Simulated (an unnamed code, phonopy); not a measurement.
## Au (Gold): free energy at 0 K against volume, fitted and tested on a withheld row

The database entry behind the starting cell differs from later determinations by our own check (0.1 to 0.3 % short, probably kX units), so it need not match the best structure at ambient conditions.

System: Au (Gold), 1 Au in the cell, space group Fm-3m. From the study “Quasi-harmonic thermodynamics of Au (Gold, Fm-3m)”.

Method: DFT PBE+D3(BJ), scalar-relativistic, plane waves, PAW (unnamed code). C_P at room temperature is 104 % of the classical 3R an atom; C_V is 99 %, and the rest is expansion work. In this metal the study includes the electrons' free energy, which adds a term that grows with temperature, so the heat capacities need not level off at 3R.

Results; the value marked ? is withheld:

```csv
volume (Å³/atom),free energy at 0 K (meV/atom)
17.275,2.18
17.535,3.45
17.893,11.00
18.21,22.67
18.533,38.76
18.862,?
```

**Question.** Fit the rows given and predict the free energy at 0 K at volume = 18.862 Å³/atom.

**Law.** Energy against volume follows the Birch–Murnaghan form, which is a polynomial in the Eulerian strain: second order (which fixes B′ at 4), a parabola in t = (V/18.21)^(−2/3) − 1. In symbols, E = c0 + c1 t + c2 t², with free energy at 0 K in meV/atom.

**Fit.** Least squares on 5 rows gives c0 = 22.608, c1 = -1188.08 and c2 = 17221.9.

```csv
volume (Å³/atom),t,computed,fit,computed − fit
17.275,0.035765,2.18,2.145,0.035
17.535,0.025501,3.45,3.510,-0.060
17.893,0.011776,11.00,11.005,-0.005
18.21,0,22.67,22.608,0.062
18.533,-0.011653,38.76,38.791,-0.031
```

The slope vanishes at t = 0.03449, so the minimum lies at V = 18.21 × (1 + t)^(−3/2) = 17.31 Å³/atom. There B = V d²E/dV² = (4/9)(1 + t)² (d²E/dt²) / V = 152 GPa.

**Prediction.** At volume = 18.862 Å³/atom, t = -0.023179, so the law predicts 59.400 meV/atom. The computed value is 58.93 meV/atom, 0.470 below the prediction. The row lies beyond the fitted rows, so this is an extrapolation. The miss is 11 times the rms residual of the fit, 0.044.

Wall times in the study that this comes from, which may hold more runs than are used here (unnamed code, PBE+D3(BJ), Au, 1 atom, k-mesh 20×20×20), all on 8 threads of Arm Neoverse V1, shared host:

| run | cutoff | q-mesh | wall time |
| --- | --- | --- | --- |
| cell relaxation | 420 eV | – | 2.6 s |
| DFPT phonons and thermal expansion | 487.2 eV | 4×4×4 | 19 min |

[Logs are printed without paths, hosts, clocks, repeated set-up lines and the standing remarks that a program may print on its own settings, such as how far it seeks lower states.]

[Hosts, paths, dates, database ids (printed as entryN), source tags and the programs' standing remarks are cut or masked in the printed files.]

[A step with changed settings may run another functional than the one named; its input shows which.]
